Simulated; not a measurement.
# H_S in MgS (Fm-3m): charge-transition levels and formation energies

Wanted: the transition levels of a hydrogen on a lattice site in MgS (Fm-3m), from a cell of 54 host atoms with 1 S taken out and 1 H put in.

Method: place-levels on PBEsol runs: charge-transition levels and formation energies with image-charge correction and potential alignment at the atomic sites.

## Step 1: Starting point

The cell holds 54 atoms: 27 Mg, 26 S and 1 H. Cell: a = 10.992 Å, b = 10.992 Å, c = 10.992 Å, α = 60.0°, β = 60.0°, γ = 60.0°. It derives from MgS (space group Fm-3m). Nearest the centre at fractional (0.500, 0.500, 0.500): H28 at 0.00 Å, Mg51 at 2.59 Å, Mg47 at 2.59 Å, Mg35 at 2.59 Å, Mg45 at 2.59 Å, Mg29 at 2.59 Å, Mg33 at 2.59 Å, S26 at 3.66 Å.

Structure file:

```xyz
54
Lattice="0.0000 7.7729 7.7729 7.7729 0.0000 7.7729 7.7729 7.7729 0.0000" Properties=species:S:1:pos:R:3 pbc="T T T"
Mg    0.0000    0.0000    0.0000
S     2.5910    2.5910    2.5910
Mg    2.5910    2.5910    0.0000
S     5.1819    5.1819    2.5910
Mg    5.1819    5.1819    0.0000
S     7.7729    7.7729    2.5910
Mg    2.5910    0.0000    2.5910
S     5.1819    2.5910    5.1819
Mg    5.1819    2.5910    2.5910
S     7.7729    5.1819    5.1819
Mg    7.7729    5.1819    2.5910
S    10.3638    7.7729    5.1819
Mg    5.1819    0.0000    5.1819
S     7.7729    2.5910    7.7729
Mg    7.7729    2.5910    5.1819
S    10.3638    5.1819    7.7729
Mg   10.3638    5.1819    5.1819
S    12.9548    7.7729    7.7729
Mg    0.0000    2.5910    2.5910
S     2.5910    5.1819    5.1819
Mg    2.5910    5.1819    2.5910
S     5.1819    7.7729    5.1819
Mg    5.1819    7.7729    2.5910
S     7.7729   10.3638    5.1819
Mg    2.5910    2.5910    5.1819
S     5.1819    5.1819    7.7729
Mg    5.1819    5.1819    5.1819
H     7.7729    7.7729    7.7729
Mg    7.7729    7.7729    5.1819
S    10.3638   10.3638    7.7729
Mg    5.1819    2.5910    7.7729
S     7.7729    5.1819   10.3638
Mg    7.7729    5.1819    7.7729
S    10.3638    7.7729   10.3638
Mg   10.3638    7.7729    7.7729
S    12.9548   10.3638   10.3638
Mg    0.0000    5.1819    5.1819
S     2.5910    7.7729    7.7729
Mg    2.5910    7.7729    5.1819
S     5.1819   10.3638    7.7729
Mg    5.1819   10.3638    5.1819
S     7.7729   12.9548    7.7729
Mg    2.5910    5.1819    7.7729
S     5.1819    7.7729   10.3638
Mg    5.1819    7.7729    7.7729
S     7.7729   10.3638   10.3638
Mg    7.7729   10.3638    7.7729
S    10.3638   12.9548   10.3638
Mg    5.1819    5.1819   10.3638
S     7.7729    7.7729   12.9548
Mg    7.7729    7.7729   10.3638
S    10.3638   10.3638   12.9548
Mg   10.3638   10.3638   10.3638
S    12.9548   12.9548   12.9548
```

The host's dielectric constants go in as inputs: 5.53 for the electrons alone, 14.81 with the ions, from a response run on this crystal (DFPT, PBEsol) at that run's own cell.

The cell's shortest repeat is 11.0 Å.

## Step 2: What was run first

A transition level is the Fermi level at which two charge states cost the same, so each charge needs its own total energy, at its own relaxed structure.

Random displacements of about 0.05 Å break the site symmetry at the start, so that the relaxation can reach a distorted minimum if there is one. Forces are taken at one point at (¼, ¼, ¼). The cell holds 1 electron more than the neutral one, with a uniform background that keeps it neutral on the whole.

The sampling was tested on the host first: at the k-points planned (1x1x1 shifted 0.25 0.25 0.25) its energy lies 0.060 eV an atom from the dense-mesh value, so the final energies take a denser sampling.

One state's input; the others differ in charge, spin, start and seed, and in occupations where the table says so.

qm1.relax/input.yaml

```yaml
crystal:
  lattice:
    - [0.0, 2.59095128, 2.59095128]
    - [2.59095128, 0.0, 2.59095128]
    - [2.59095128, 2.59095128, 0.0]
  atoms:
    - { symbol: Mg, position: [0.0, 0.0, 0.0] }
    - { symbol: S, position: [0.5, 0.5, 0.5] }
  supercell: [3, 3, 3]
  defects: [{ substitution: { at: 27, symbol: H } }]
total_charge: -1
basis:
  ecutwfc: 420
  xc_grid: 2
hamiltonian:
  xc: pbesol
kpoints:
  mp_grid: { grid: [1, 1, 1], shift: [0.25, 0.25, 0.25] }
scf:
  occupations: { method: fixed }
  max_iter: 100
output:
  forces: true
  charged_corrections: { epsilon: 5.53, static_epsilon: 14.81 }
relax:
  f_tol: 0.02
  max_steps: 80
  random_displacement: { amplitude: 0.05, seed: 3833 }
checkpoint:
  write: "../qm1.relax.run"
  compress: false
  write_wavefunctions: true
  write_every: 100000
```

The run is started by

```
dft run input.yaml --threads 4 --pin off --max-ram 7536MiB --backend cpu --events-out ev --progress --plain --runs-dir out
```

Defect states can disperse in a cell of this size, so the energy is taken again at a 2×2×2 shifted mesh, on the relaxed structure.

The run of this state that the levels use, under PBEsol:

qm1.point/input.yaml

```yaml
crystal:
  checkpoint: "../qm1.relax.run"
  host: checkpoint
total_charge: -1
basis:
  ecutwfc: 420
  xc_grid: 2
hamiltonian:
  xc: pbesol
kpoints:
  mp_grid: { grid: [2, 2, 2], shift: [0.5, 0.5, 0.5] }
scf:
  occupations: { method: fermi_dirac, width: 0.01 }
  max_iter: 100
output:
  forces: true
  eigenvalues: true
  charged_corrections:
    epsilon: 5.53
    static_epsilon: 14.81
    defect_position: [0.5, 0.5, 0.5]
  eigenstates: { localisation: true }
  populations: true
  band_densities: [{ bands: [v1, v1] }, { bands: [c1, c1] }]
  write_density: true
  write_potential: true
  volumetric_format: npy
checkpoint:
  read: "../qm1.relax.run"
  write: "../qm1.point.run"
  compress: false
  write_wavefunctions: false
  write_every: 100000
```

Relaxations under PBEsol at one point at (¼, ¼, ¼); times on 4 threads of Arm Neoverse V2, shared host:

| charge | moment (μB) | occupations | outcome | steps | largest displacement against the far atoms (Å) | time |
| --- | --- | --- | --- | --- | --- | --- |
| −1 | 0 | fixed | converged | 12 | 1.39 | 81 s |
| 0 | 1 | fixed | converged | 9 | 0.96 | 2.4 min |
| +1 | 0 | fixed | converged | 5 | 0.07 | 39 s |
| +2 | 1 | fixed | converged | 6 | 0.07 | 1.9 min |

Single points under PBEsol at a 2×2×2 shifted mesh; times on 4 threads of Arm Neoverse V2, shared host:

| charge | moment (μB) | occupations | outcome | time |
| --- | --- | --- | --- | --- |
| −1 | 0 | fermi-dirac | converged | 74 s |
| 0 | 1 | fermi-dirac | converged | 2.2 min |
| +1 | 0 | fermi-dirac | converged | 69 s |
| +2 | 1 | fermi-dirac | converged | 2.3 min |

Distances (Å) from H28 to the nearest atoms after relaxation with PBEsol:

| charge | moment (μB) | 1. | 2. | 3. | 4. | 5. | 6. |
| --- | --- | --- | --- | --- | --- | --- | --- |
| −1 | 0 | Mg 1.93 | Mg 1.93 | Mg 1.94 | S 2.74 | S 2.74 | S 2.74 |
| 0 | 1 | Mg 2.07 | Mg 2.07 | Mg 2.07 | S 2.99 | S 2.99 | S 2.99 |
| +1 | 0 | Mg 2.61 | Mg 2.61 | Mg 2.62 | Mg 2.69 | Mg 2.69 | Mg 2.70 |
| +2 | 1 | Mg 2.60 | Mg 2.61 | Mg 2.63 | Mg 2.65 | Mg 2.67 | Mg 2.68 |

## Step 3: Placing the levels, PBEsol

A charged cell interacts with its images and the background, and its potential has another zero than the host's. place-levels removes the first by a point-charge model, screened by the static dielectric constant since the ions have relaxed around the charge, and the second by comparing potentials at atoms far from the defect.

The host is a run of the defect-free crystal in the same cutoffs, grids and k-points, so that basis and sampling errors cancel in part in the differences. The host is run in a cell of 2 atoms on a matching mesh. Its band edges are searched through the zone by a band path, so the gap is smaller than, or equal to, that on the mesh. Chemical potentials are energies per atom of S (S12 rings, Pnnm, not the stable S8 form) and H (H2 molecule), run with the same functional and cutoff.

levels.point.yaml

```yaml
host:
  run: host.point.run
states: [qm1.point.run, q0_M1.point.run, qp1.point.run, qp2_M1.point.run]
geometry_from:
  qm1.point.run: qm1.relax.run
  q0_M1.point.run: q0_M1.relax.run
  qp1.point.run: qp1.relax.run
  qp2_M1.point.run: qp2_M1.relax.run
chemical_potentials:
  S:
    energy: -884.879081
    dataset: "<sha256 of the dataset>"
  H:
    energy: -15.609288
    dataset: "<sha256 of the dataset>"
epsilon: 5.53
static_epsilon: 14.81
vertical:
  - { from: qm1.point.run, to: qm1.point_neutral.run }
  - { from: qp1.point.run, to: qp1.point_neutral.run }
  - { from: qp2_M1.point.run, to: qp2_M1.point_neutral.run }
```

The run is started by

```
dft place-levels levels.point.yaml -- --threads 4 --pin off --max-ram 7536MiB
```

Numbers of over 12 decimals in the logs are rounded to 6 here.

The log of the run:

```text
[... repeated set-up lines and file paths are left out, and long positions are rounded to six places ...]
(+2/+1) 0.000 eV above the valence edge (-0.442 eV without the band-filling correction), 2.727 eV under the conduction edge
(+1/0) 2.955 eV above the valence edge, in the conduction band; not on the lower envelope
(0/-1) 2.950 eV above the valence edge, in the conduction band; not on the lower envelope
(+1/-1) 2.952 eV above the valence edge, in the conduction band: charges between them are lowest nowhere
formation energy of charge +2: +1.566 eV with the Fermi level at the valence edge
formation energy of charge +1: +1.566 eV with the Fermi level at the valence edge
formation energy of charge 0: +4.521 eV with the Fermi level at the valence edge
formation energy of charge -1: +7.471 eV with the Fermi level at the valence edge
vertical -1 to 0: no energy, since no alignment is typed
  the change from vertical[0].from (qm1.point.run) to vertical[0].to (qm1.point_neutral.run): by its potential at epsilon 5.53 it stands at 0.480 0.479 0.481, with an rms radius of about 1.6 Å (0.9 0.9 0.9 Å across the planes of the cell's vectors); [...]
vertical +1 to 0: no energy, since no alignment is typed
  the change from vertical[1].from (qp1.point.run) to vertical[1].to (qp1.point_neutral.run): by its potential at epsilon 5.53 it stands at 0.492 0.505 0.506, with an rms radius of about 5.1 Å (3.0 2.9 2.9 Å across the planes of the cell's vectors); [...]
vertical +2 to 0: no energy, since no alignment is typed
  the change from vertical[2].from (qp2_M1.point.run) to vertical[2].to (qp2_M1.point_neutral.run): by its potential at epsilon 5.53 it stands at 0.501 0.492 0.496, with an rms radius of about 7.1 Å (4.3 4.1 3.9 Å across the planes of the cell's vectors); [...]
  edges by pbesol, gap 2.727 eV; the host is sampled to repeats of 21.98 Å
  the defect's cells are sampled to repeats of 21.98 Å, like sampling
  charge +2: -74739.4611 eV with its correction of +0.056 eV, at epsilon 14.81, aligned at sites: -0.2590 eV, mean over 21 atomic sites at or beyond 5.50 Å from the defect at [0.5000, 0.5000, 0.5000], with -0.000000 for the charge's moments and without [...]
  states[3] (qp2_M1.point.run): levels filled in part (TS 0.005 eV): its energy is of no whole electron's
  charge +1: -74733.4255 eV with its correction of -0.066 eV, at epsilon 14.81, aligned at sites: -0.2091 eV, mean over 21 atomic sites at or beyond 5.50 Å from the defect at [0.5000, 0.5000, 0.5000], with +0.000000 for the charge's moments and without [...]
  charge 0: +0.000 eV for its dipole among its images, +0.025 omitted
  charge -1: -74714.5647 eV with its correction of +0.319 eV, at epsilon 14.81, aligned at sites: -0.1754 eV, mean over 21 atomic sites at or beyond 5.50 Å from the defect at [0.5000, 0.5000, 0.5000], with -0.000000 for the charge's moments and without [...]
  of states[3] (qp2_M1.point.run): it parts from the run at its places by a charge that spreads by about 4.3 Å along one vector (1.6 Å or more is wide), by its potential at epsilon 5.53, taken for that of held ions (one typed too small widens it), where the [...]
  of states[2] (qp1.point.run): it parts from the run at its places by a charge that spreads by about 3 Å along one vector (1.6 Å or more is wide), by its potential at epsilon 5.53, taken for that of held ions (one typed too small widens it), where the cell [...]
  of states[1] (q0_M1.point.run): its alignment with the host at atomic sites is doubtful: the cell is too small to show whether the defect's potential has decayed: take a larger one
  of states[0] (qm1.point.run): its alignment with the host at atomic sites is doubtful: the cell is too small to show whether the defect's potential has decayed: take a larger one
  of vertical[1].from (qp1.point.run): it parts from the run at its places by a charge that spreads by about 3 Å along one vector (1.6 Å or more is wide), by its potential at epsilon 5.53, taken for that of held ions (one typed too small widens it), where the [...]
  vertical[1].to (qp1.point_neutral.run): levels filled in part (TS 0.005 eV): its energy is of no whole electron's
  of vertical[1].to (qp1.point_neutral.run): its moments are held at its close (magnetization.spin_locking), by a field of 0.148 eV a Bohr magneton, and its energy and levels are of the state that this holds: a run that lets them go can end lower
  vertical[2].from (qp2_M1.point.run): levels filled in part (TS 0.005 eV): its energy is of no whole electron's
  of vertical[2].from (qp2_M1.point.run): its moments are held at its close (magnetization.spin_locking), by a field of 0.025 eV a Bohr magneton, and its energy and levels are of the state that this holds: a run that lets them go can end lower; [...]
  vertical[2].to (qp2_M1.point_neutral.run): levels filled in part (TS 0.004 eV): its energy is of no whole electron's
  of vertical[2].to (qp2_M1.point_neutral.run): its moments are held at its close (magnetization.spin_locking), by a field of 0.117 eV a Bohr magneton, and its energy and levels are of the state that this holds: a run that lets them go can end lower
```

The job ended after 0.38 s (4 threads of Arm Neoverse V2, shared host).

Under PBEsol the gap is 2.73 eV, (+2/+1) 0.00 (with band filling), (+1/0) 2.95 (outside the gap), (0/−1) 2.95 (outside the gap) eV.

Levels between the charges placed, in eV above the valence top:

|  | gap (eV) | (+2/+1) | (+1/0) | (0/−1) |
| --- | --- | --- | --- | --- |
| PBEsol | 2.73 | 0.00 | 2.95 | 2.95 |

Corrections by state:

| charge | moment (μB) | image terms and alignment (eV) | band filling (eV) | ε used | over the lowest of its charge, as the program ranks them, band filling apart (eV) |
| --- | --- | --- | --- | --- | --- |
| +2 | 1.0 | 0.056 | -0.442 | 14.81 | 0.000 |
| +1 | 0.0 | -0.066 | - | 14.81 | 0.000 |
| 0 | 1.0 | 0.000 | - | - | 0.000 |
| −1 | 0.0 | 0.319 | - | 14.81 | 0.000 |

The charged structures listed were also run neutral, and place-levels reads from each pair, by the potential or the spins, how wide the charge is by which they differ; that can be the carrier of either run.

| charge | rms radius (Å) | spread where it is widest against the cell (Å) | wide from (Å) | reading |
| --- | --- | --- | --- | --- |
| +2 | 7.1 | 4.30 | 1.55 | wide |
| +1 | 5.1 | 2.97 | 1.55 | wide |
| −1 | 1.6 | 0.93 | 1.55 | narrow |

The neutral runs of these pairs need not share the spin of the lowest neutral state, and very wide values only mean spread over the cell.

From the program's caveats on the states, each cut to its opening words:

- charge +2 (1 μB): it parts from the run at its places by a charge that spreads by about 4.3 Å along one vector (1.6 Å or more is wide), by its potential at epsilon 5.53, taken [...]
- charge +2 (1 μB): a band-filling correction moves a carrier to the host's band edge, which changes its energy by -0.442 eV
- charge +2 (1 μB), +1, 0 (1 μB), −1: its alignment with the host at atomic sites is doubtful: the cell is too small to show whether the defect's potential has decayed: take a larger one
- charge +2 (1 μB): its moments are held at its close (magnetization.spin_locking), by a field of 0.025 eV a Bohr magneton, and its energy and levels are of the state that this [...]
- charge +1: it parts from the run at its places by a charge that spreads by about 3 Å along one vector (1.6 Å or more is wide), by its potential at epsilon 5.53, taken for [...]

The host's formation energy from the elements is -1.493 eV per atom; it sets how far the chemical potentials can move.

Limit set by the element alone; other compounds of these elements are not counted. Chemical potentials from the elements' reference states: Mg 0.00 eV, S -2.99 eV, H 0.00 eV. Formation energies (Mg-rich), with the Fermi level at the valence top and at the conduction bottom (gap 2.73 eV):

| charge | at valence top (eV) | at conduction bottom (eV) | correction included (eV) |
| --- | --- | --- | --- |
| +2 | -1.42 | 4.03 | -0.39 |
| +1 | -1.42 | 1.31 | -0.07 |
| 0 | 1.54 | 1.54 | 0.00 |
| −1 | 4.49 | 1.76 | 0.32 |

| Fermi level (eV) | lowest formation energy (eV) |
| --- | --- |
| 0.00 | -1.42 |
| 0.25 | -1.17 |
| 0.50 | -0.92 |
| 0.74 | -0.68 |
| 0.99 | -0.43 |
| 1.24 | -0.18 |
| 1.49 | 0.07 |
| 1.74 | 0.32 |
| 1.98 | 0.56 |
| 2.23 | 0.81 |
| 2.48 | 1.06 |
| 2.73 | 1.31 |

Limit set by the element alone; other compounds of these elements are not counted. Chemical potentials from the elements' reference states: S 0.00 eV, Mg -2.99 eV, H 0.00 eV. Formation energies (S-rich), with the Fermi level at the valence top and at the conduction bottom (gap 2.73 eV):

| charge | at valence top (eV) | at conduction bottom (eV) | correction included (eV) |
| --- | --- | --- | --- |
| +2 | 1.57 | 7.02 | -0.39 |
| +1 | 1.57 | 4.29 | -0.07 |
| 0 | 4.52 | 4.52 | 0.00 |
| −1 | 7.47 | 4.74 | 0.32 |

(Fermi level (eV), lowest formation energy (eV)): (0.00, 1.57), (0.25, 1.81), (0.50, 2.06), (0.74, 2.31), (0.99, 2.56), (1.24, 2.80), (1.49, 3.05), (1.74, 3.30), (1.98, 3.55), (2.23, 3.80), (2.48, 4.05), (2.73, 4.29)

(Continued in part 2 of 2.)

[Logs are printed without paths, hosts, clocks, repeated set-up lines and the standing remarks that a program may print on its own settings, such as how far it seeks lower states.]

[Hosts, paths, dates, database ids (printed as entryN), source tags and the programs' standing remarks are cut or masked in the printed files.]

[Where a table of states has a column of steps, it counts the stored structures, which are thinned; the runs took as many ionic steps or more.]

[A defect's name tells the site on which it was built; relaxed atoms can leave that site.]

[For some hosts the program warned that the k-mesh of the response run may be too coarse for force constants and the static dielectric constant; such warnings are not shown here.]
